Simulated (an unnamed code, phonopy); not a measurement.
Entries from a set of simulations; values are calculated unless marked as measured.

**MgS (Niningerite, Fm-3m): thermal expansion from first principles**

Symmetry: Fm-3m, No. 225, cubic system. Conventional cell: a = 5.182 Å, b = 5.182 Å, c = 5.182 Å, α = 90.00°, β = 90.00°, γ = 90.00°. Nearest to Mg lie 6 S at 2.59 Å. Nearest to S lie 6 Mg at 2.59 Å. Farther neighbours and most contacts between anions are not listed.

| Item | Value |
| --- | --- |
| method | DFT PBEsol, scalar-relativistic, plane waves, PAW |
| program | unnamed code and phonopy 4.10.0 |
| settings of one run | cutoff 487.2 eV, 12×12×12 k-mesh, fixed occupations, highest temperature 800 K, menu sort converge, 4×4×4 q-mesh |
| cost | 7 runs, 20 min in all on 4 threads of Intel Xeon Platinum 8488C (Sapphire Rapids), shared host (the runs of this entry) |
| notes | The program’s warnings: thermal expansion settings. |
| settings of these figures | PBEsol, 487.2 eV, k 12×12×12, q 4×4×4 |
| volume expansion coefficient at 298 K | 49.98 1e-6/K |
| C_P at 298 K | 23.20 J/mol-atom/K |
| entropy at 298 K | 26.08 J/mol-atom/K |
| isothermal bulk modulus at 298 K | 71.80 GPa |
| Grüneisen parameter at 298 K | 1.69 |
| volume at 298 K | 17.70 Å³/atom |
| principal linear expansion coefficients at 298 K | 16.66, 16.66, 16.66 1e-6/K |

Near room temperature MgS (Niningerite) expands by 50.0 × 10⁻⁶/K in volume by PBEsol, with C_P = 23.2 J/(mol K) per mole of atoms and B_T = 71.8 GPa. C_P at room temperature is 93 % of the classical 3R an atom; C_V is 91 %, and the rest is expansion work.

[Hosts, paths, dates, database ids (printed as entryN), source tags and the programs' standing remarks are cut or masked in the printed files.]

[A step with changed settings may run another functional than the one named; its input shows which.]
